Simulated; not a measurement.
# Charge state +1 of H_F in LiF (Fm-3m), part 2 of 2

Aim: the structure, spin and electronic states of H_F in LiF (Fm-3m) with charge +1. The model is a cell of 54 host atoms with 1 F taken out and 1 H put in.

Plane-wave PAW DFT, PBEsol and r2SCAN; relaxation and single points of a defect supercell at fixed charge in a uniform background.

So far: Starting point; Relaxing the atoms, PBEsol.

## Step 3: Single point on the relaxed structure

Level of this step: plane-wave PAW DFT, PBEsol; single point of a charged defect supercell on the structure relaxed with PBEsol; PAW set soft_1.

Defect states can disperse in a cell of this size, so the energy is taken again at a 2×2×2 shifted mesh, on the relaxed structure. This run also reports how far each state near the gap is spread, and the spin density at the nuclei.

The sampling is now a 2×2×2 shifted mesh.

File qp1_M1.point/input.yaml:

```yaml
crystal:
  checkpoint: "../qp1_M1.relax.run"
  host: checkpoint
total_charge: 1
basis:
  ecutwfc: 420
  xc_grid: 2
hamiltonian:
  xc: pbesol
  pseudopotentials: { kind: paw, paw: { folder: soft_1 }, xc_functional: pbe }
kpoints:
  mp_grid: { grid: [2, 2, 2], shift: [0.5, 0.5, 0.5] }
magnetization:
  spin_polarized: true
  initial_magnetization: 1
  spin_locking: { lock_magnetization: hard }
scf:
  occupations: { method: fermi_dirac, width: 0.01 }
  max_iter: 100
output:
  forces: true
  eigenvalues: true
  charged_corrections:
    epsilon: 2.09
    static_epsilon: 9.46
    defect_position: [0.5, 0.5, 0.5]
  eigenstates: { localisation: true }
  populations: true
  efg: {}
checkpoint:
  read: "../qp1_M1.relax.run"
  write: "../qp1_M1.point.run"
  compress: false
  write_wavefunctions: false
  write_every: 100000
```

The run is started by

```console
$ dft run input.yaml --threads 4 --pin off --max-ram 7536MiB --backend cpu --events-out ev --progress --plain --runs-dir out
```

Numbers of over 12 decimals in the logs are rounded to 6 here.

Log:

```text
[...]
crystal.checkpoint: the structure is that of <dir>, a `relax` run, at its step 5: its result, under pbesol at a charge of 1 e; 54 atoms read, 0 with a starting moment; crystal.structure_sha256 for this input is
[...]
Crystal: 54 atoms, lattice volume = 434.138 Å³
Basis set: ecut = 420 eV, 8441 PW (Γ), exchange–correlation on 120×120×120 points (8 copies of the dense FFT grid, shifted against one another)
Bands: 186, of which v1, the nominal top of the filled ones, is band 132 counted from 1 (131 counted from 0)
Symmetry: 1 space group operations
[...]
k-points: 4 of 8 (time reversal used)
[...]
Starting moments: Σ|m| = 1 μB on 54 of 54 sites; this step starts from the density that it was given
[...]
SCF iter   7: F=-26393.013508 eV  HF=-26393.013508 eV  |F-HF|=8.43e-9  |Δ(HF+E_count)|=   4.09e-8  Δρ=7.61e-7 (↑7.61e-7 ↓7.58e-7)  dr2=8.39e-9  dr2_m=5.79e-10  M=1.000 μB ∫|m|=1.032 μB  ethr=3.80e-11  ⟨swp⟩=16.9  Hψ=7561  notcnv=0
SCF 1 converged in 7 iterations: F = -26393.013508 eV  dr2 = 8.39e-9
[...]
SCF converged after 7 iterations
Stability checked in part: among states of this total moment the steps that led to this state did not find it unstable. No probe was made; neither looks for a lower state of another moment (fixed_total_moment; see scf.lower_state_search)
Magnetization: 1.0000 μB (132.0000 up, 131.0000 down)
Absolute magnetization: 1.0309 μB (∫|ρ↑−ρ↓|, with the PAW one-centre terms)
[...]
Per-site moments (μB) at R_I (Å): [(1.2686581829178454e-5, 0.814402), (0.00038183, 0.824561), (0.000121717, 0.824764), [... 51 left out ...]
Free energy (F): -26393.013508 eV
[...]
Internal energy: -26393.013508 eV  (E = F + TS)
E sigma→0 (E₀):  -26393.013508 eV
Fermi energy:    2.257661 (↑ 5.589107, ↓ 2.237723) eV
[...]
--- Forces (eV/Å), atoms counted from 1 ---
  atom   1  Li    -0.00056781     0.00050451    -0.00026942
  atom   2  F     -0.00099660     0.00057927     0.00156395
  [... 23 atoms left out ...]
  atom  26  F     -0.00702193    -0.00589007     0.00150802
  [... 1 atom left out ...]
  atom  28  H     -0.00121024     0.00112707     0.00119030
  atom  29  Li    -0.00076440     0.00079284     0.01514232
  [... 2 atoms left out ...]
  atom  32  F      0.00203413    -0.00423066     0.00452980
  atom  33  Li    -0.00157518     0.01638961     0.00228650
  [... 1 atom left out ...]
  atom  35  Li    -0.01335457     0.00045860     0.00000462
  [... 8 atoms left out ...]
  atom  44  F     -0.00471723     0.00071105     0.00421133
  atom  45  Li     0.01569800     0.00120417     0.00179568
  [... 1 atom left out ...]
  atom  47  Li    -0.00009425    -0.01543113     0.00031888
  [... 3 atoms left out ...]
  atom  51  Li    -0.00258010    -0.00121942    -0.01435058
  [... 3 atoms left out ...]
  max |Σ_I F_I| component: 3.93e-7 eV/Å
--- PAW observables at the nuclei: V_zz in 10²¹ V/m², potentials from the cell's mean, atoms counted from 1 ---
  [... 50 lines on atoms farther from the defect left out ...]
  atom  26  F  V_zz =    -1.009896   η = 0.9255   by run symmetry: allowed
            electrostatic potential = -734.536679 V   contact ρ = 3115.074756 e/Å³   contact ρ_s (e/Å³): all electrons +0.031228, valence +0.056435
  [... 2 lines on atoms farther from the defect left out ...]
  atom  28  H  V_zz =    -0.000428   η = 0.4956   by run symmetry: allowed
[...]
atom  29  Li V_zz =    +0.112186   η = 0.0026   by run symmetry: allowed
[...]
atom  32  F  V_zz =    -1.003228   η = 0.9281   by run symmetry: allowed
[...]
atom  33  Li V_zz =    +0.112133   η = 0.0036   by run symmetry: allowed
[...]
atom  35  Li V_zz =    +0.112241   η = 0.0011   by run symmetry: allowed
[...]
atom  44  F  V_zz =    -1.002608   η = 0.9265   by run symmetry: allowed
[...]
atom  45  Li V_zz =    +0.112463   η = 0.0012   by run symmetry: allowed
[...]
atom  47  Li V_zz =    +0.112502   η = 0.0065   by run symmetry: allowed
[...]
atom  51  Li V_zz =    +0.112504   η = 0.0036   by run symmetry: allowed
[...]
--- Charged-cell corrections in eV (Makov–Payne, q = +1.000 e, ε = 2.090 of the electrons, 9.460 with the ions) ---
[...]
E_corr1          = +1.314032  (monopole, q²α_M/2εL)
  F Makov-Payne    = n/a  (the rows are of the electrons' constant alone; dft place-levels tells what screens the charge)
[...]
--- Band table (eV; the first three rows and the last of 8) ---
[...]
[... further k-points left out ...]
--- Löwdin populations: 54 sites ---
  site symbol       q [e]    m [muB]
     0     Li      2.2163     0.0003
     1      F      7.7153     0.0005
  [... 23 atoms left out ...]
    25      F      7.7092     0.0125
  [... 1 atom left out ...]
    27      H      0.9844     0.8031
    28     Li      2.2223     0.0070
  [... 2 atoms left out ...]
    31      F      7.7093     0.0124
    32     Li      2.2223     0.0070
  [... 1 atom left out ...]
    34     Li      2.2224     0.0070
  [... 8 atoms left out ...]
    43      F      7.7093     0.0123
    44     Li      2.2223     0.0070
  [... 1 atom left out ...]
    46     Li      2.2223     0.0070
  [... 3 atoms left out ...]
    50     Li      2.2223     0.0070
  [... 3 atoms left out ...]
  spilling = 0.005897 (of n_electrons = 263.000000)
```

Run time: 57 s. Hardware: 4 threads of Arm Neoverse V1, shared host; peak memory 1.9 GiB.

Under PBEsol at a 2×2×2 shifted mesh the largest force component on this structure is 0.02 eV/Å.

From eigenstates.tsv, first k-point; energies on the run's zero. The participation number counts the atoms that a state is spread over, of 54; bands count from 0.

```csv
spin,band,energy (eV),occupation,participation,largest share on,share
down,125,0.754,1.00,19.8,F36,0.09
down,126,0.754,1.00,19.9,F4,0.08
down,127,0.765,1.00,24.9,F54,0.06
down,128,0.766,1.00,24.9,F26,0.06
down,129,0.853,1.00,25.3,F36,0.06
down,130,0.853,1.00,25.2,F48,0.06
down,131,3.608,0.00,2.1,H28,0.68
down,132,10.360,0.00,52.1,Li15,0.02
down,133,11.084,0.00,47.0,H28,0.06
down,134,11.424,0.00,32.5,H28,0.10
down,135,11.424,0.00,32.5,H28,0.10
up,126,0.747,1.00,21.0,F54,0.08
up,127,0.757,1.00,23.1,F36,0.07
up,128,0.758,1.00,23.0,F4,0.07
up,129,0.786,1.00,11.8,H28,0.24
up,130,0.847,1.00,24.7,F36,0.07
up,131,0.847,1.00,24.6,F48,0.07
up,132,10.271,0.00,49.8,H28,0.04
up,133,10.878,0.00,29.8,H28,0.13
up,134,11.070,0.00,13.9,H28,0.21
up,135,11.072,0.00,13.9,H28,0.21
up,136,11.540,0.00,48.0,H28,0.04
```

Under PBEsol at the first k-point of a 2×2×2 shifted mesh, the highest filled state is spin down, spread over 25 of 54 atoms, and the lowest empty one, 2.75 eV above it, is spin down, spread over 2 of 54 atoms.

Löwdin populations of the atoms near the centre, and their excess over far atoms of the same element, which can also hold differences between inequivalent host sites (the log counts sites from 0):

```csv
atom,distance from the centre (Å),electrons,excess
H28,0.01,0.984,-
Li45,2.20,2.222,0.005
Li33,2.20,2.222,0.005
Li51,2.20,2.222,0.005
Li29,2.21,2.222,0.005
Li47,2.21,2.222,0.005
Li35,2.21,2.222,0.005
F26,2.77,7.709,-0.008
```

The largest moments in the atoms' spheres: H28 0.66, F10 0.01, F16 0.01, F12 0.01, F26 0.01, F30 0.01 μB.

Contact couplings A = (2/3) μ0 ge μB gN μN ρs / (2S h), for each element's most abundant magnetic isotope:

```csv
atom,isotope,distance from the centre (Å),contact spin density (e/Å³),A (MHz)
H28,1H,0.01,1.98,1313.1
F16,19F,2.78,0.0314,19.6
F10,19F,2.78,0.0314,19.6
F12,19F,2.79,0.0314,19.6
F24,19F,2.78,0.0312,19.5
F26,19F,2.77,0.0312,19.5
F32,19F,2.78,0.0312,19.4
F30,19F,2.79,0.0312,19.4
F22,19F,2.78,0.0311,19.4
F46,19F,2.78,0.0311,19.4
```

## Step 4: Single point, r2SCAN

r2SCAN on the same structure is run to see how far the result rests on the functional, though not on the errors that semilocal functionals share; the sampling changes too, to one point at (¼, ¼, ¼), so differences hold both changes.

The sampling is now one point at (¼, ¼, ¼).

File qp1_M1.r2scan/input.yaml:

```yaml
crystal:
  checkpoint: "../qp1_M1.relax.run"
  host: checkpoint
total_charge: 1
basis:
  ecutwfc: 500
  xc_grid: 2
hamiltonian:
  xc: r2scan
  pseudopotentials: { kind: paw, paw: { folder: soft_1 } }
kpoints:
  mp_grid: { grid: [1, 1, 1], shift: [0.25, 0.25, 0.25] }
magnetization:
  spin_polarized: true
  initial_magnetization: 1
  spin_locking: { lock_magnetization: hard }
scf:
  occupations: { method: fermi_dirac, width: 0.01 }
  max_iter: 100
output:
  forces: true
  eigenvalues: true
  charged_corrections:
    epsilon: 2.09
    static_epsilon: 9.46
    defect_position: [0.5, 0.5, 0.5]
checkpoint:
  write: "../qp1_M1.r2scan.run"
  compress: false
  write_wavefunctions: false
  write_every: 100000
```

Log:

```text
[...]
Warning: This run holds its total moment fixed (magnetization.spin_locking.lock_magnetization: hard) and mixes its density by anderson or broyden (scf.mixing.algorithm, typed or taken by auto). [...]
[...]
Crystal: 54 atoms, lattice volume = 434.138 Å³
Basis set: ecut = 500 eV, 11017 PW (Γ), exchange–correlation on 128×128×128 points (8 copies of the dense FFT grid, shifted against one another)
Bands: 186, of which v1, the nominal top of the filled ones, is band 132 counted from 1 (131 counted from 0)
Symmetry: 1 space group operations
[...]
k-points: 1
[...]
Starting moments: Σ|m| = 1 μB on 1 of 54 sites
[...]
atom   1  Li    -0.00086076     0.00036751    -0.00013078
  atom   2  F      0.00102791     0.00250256     0.00294511
  [... 23 atoms left out ...]
  atom  26  F     -0.00522344    -0.00427000    -0.00070012
  [... 1 atom left out ...]
  atom  28  H     -0.00129040     0.00138306     0.00132626
  atom  29  Li    -0.00122637     0.00052759    -0.02429724
  [... 2 atoms left out ...]
  atom  32  F      0.00263870    -0.00524589     0.00560659
  atom  33  Li    -0.00213609    -0.02246786     0.00252774
  [... 1 atom left out ...]
  atom  35  Li     0.02648751     0.00028841     0.00020232
  [... 8 atoms left out ...]
  atom  44  F     -0.00542521     0.00100255     0.00519585
  atom  45  Li    -0.02304986     0.00098583     0.00199391
  [... 1 atom left out ...]
  atom  47  Li    -0.00036682     0.02405324     0.00058058
  [... 3 atoms left out ...]
  atom  51  Li    -0.00306747    -0.00142026     0.02466773
  [... 3 atoms left out ...]
  max |Σ_I F_I| component: 1.30e-2 eV/Å
[...]
E_corr1          = +1.314032  (monopole, q²α_M/2εL)
[...]
--- Band table (eV) ---
[...]
[key lines of the parts left out:]
SCF converged after 13 iterations
Magnetization: 1.0000 μB (132.0000 up, 131.0000 down)
Free energy (F): -26701.288263 eV
Fermi energy:    2.026606 (↑ 5.607940, ↓ 2.024447) eV
```

It took 33 s on 4 threads; peak memory 1.5 GiB; 2.2 min of CPU time.

Under r2SCAN at one point at (¼, ¼, ¼) the largest force component on this structure is 0.03 eV/Å. Filled and empty levels lie 3.37 eV apart, against 2.79 eV under PBEsol at the same k-points.

The largest moments in the atoms' spheres: H28 0.70, F10 0.01, F26 0.01, F30 0.01, F22 0.01, F46 0.01 μB.

From the caveats of place-levels on the PBEsol run of this state at a 2×2×2 shifted mesh, each cut to its opening words:

- charge +1 (1 μB): its alignment with the host at atomic sites is doubtful: the cell is too small to show whether the defect's potential has decayed: take a larger one

## Step 5: Results

| Quantity | Value |
| --- | --- |
| charge | +1 |
| total moment | 1.00 μB, locked in the input |
| energy gained in the first finished relaxation of this state as set up | 1.28 eV, from the randomly displaced start |
| largest displacement from the ideal sites (PBEsol) | 0.20 Å |
| neighbours of H28 (PBEsol) | Li 2.20, Li 2.20, Li 2.20, Li 2.21, Li 2.21, Li 2.21 Å |
| correction by place-levels, image charge and alignment (PBEsol) | 0.15 eV |
| move of H28 off its site | 0.00 Å |
| highest filled state at the first k-point | spin down, spread over 25 of 54 atoms |
| lowest empty state at the first k-point | 2.75 eV above it, spin down, spread over 2 of 54 atoms |
| largest moment in an atom's sphere | 0.66 μB on H28 |
| largest contact hyperfine coupling | 1313 MHz (1H, H28) |
| largest moment in an atom's sphere | 0.70 μB on H28 |

At charge +1 the cell relaxes by 1.28 eV from its start (a figure that depends in part on that start) in its first finished relaxation; after the last one (PBEsol) atoms stand up to 0.20 Å from the ideal sites; at the first k-point the highest filled state is spread over 25 of 54 atoms and the lowest empty one lies 2.75 eV above it. place-levels (PBEsol) holds charge +1 at 1 μB, and puts (+1/0) at 1.90 eV above the valence top, with a gap of 9.06 eV. The energy fell by 1.283 eV from the randomly displaced start; against the sites as typed, Li33 ends farthest off, by 0.20 Å, once the mean shift is taken out. Against a neutral run at the same places, place-levels reads the difference in charge as narrow (0.53 Å where it is widest against the cell, wide from 1.20 Å); the carrier so read can be that of either run. Keep in mind: the images are only 8.5 Å apart; PBEsol makes the gap too small and tends to spread out bound carriers.

[Logs are printed without paths, hosts, clocks, repeated set-up lines and the standing remarks that a program may print on its own settings, such as how far it seeks lower states.]

[Hosts, paths, dates, database ids (printed as entryN), source tags and the programs' standing remarks are cut or masked in the printed files.]

[A defect's name tells the site on which it was built; relaxed atoms can leave that site.]

[For some hosts the program warned that the k-mesh of the response run may be too coarse for force constants and the static dielectric constant; such warnings are not shown here.]
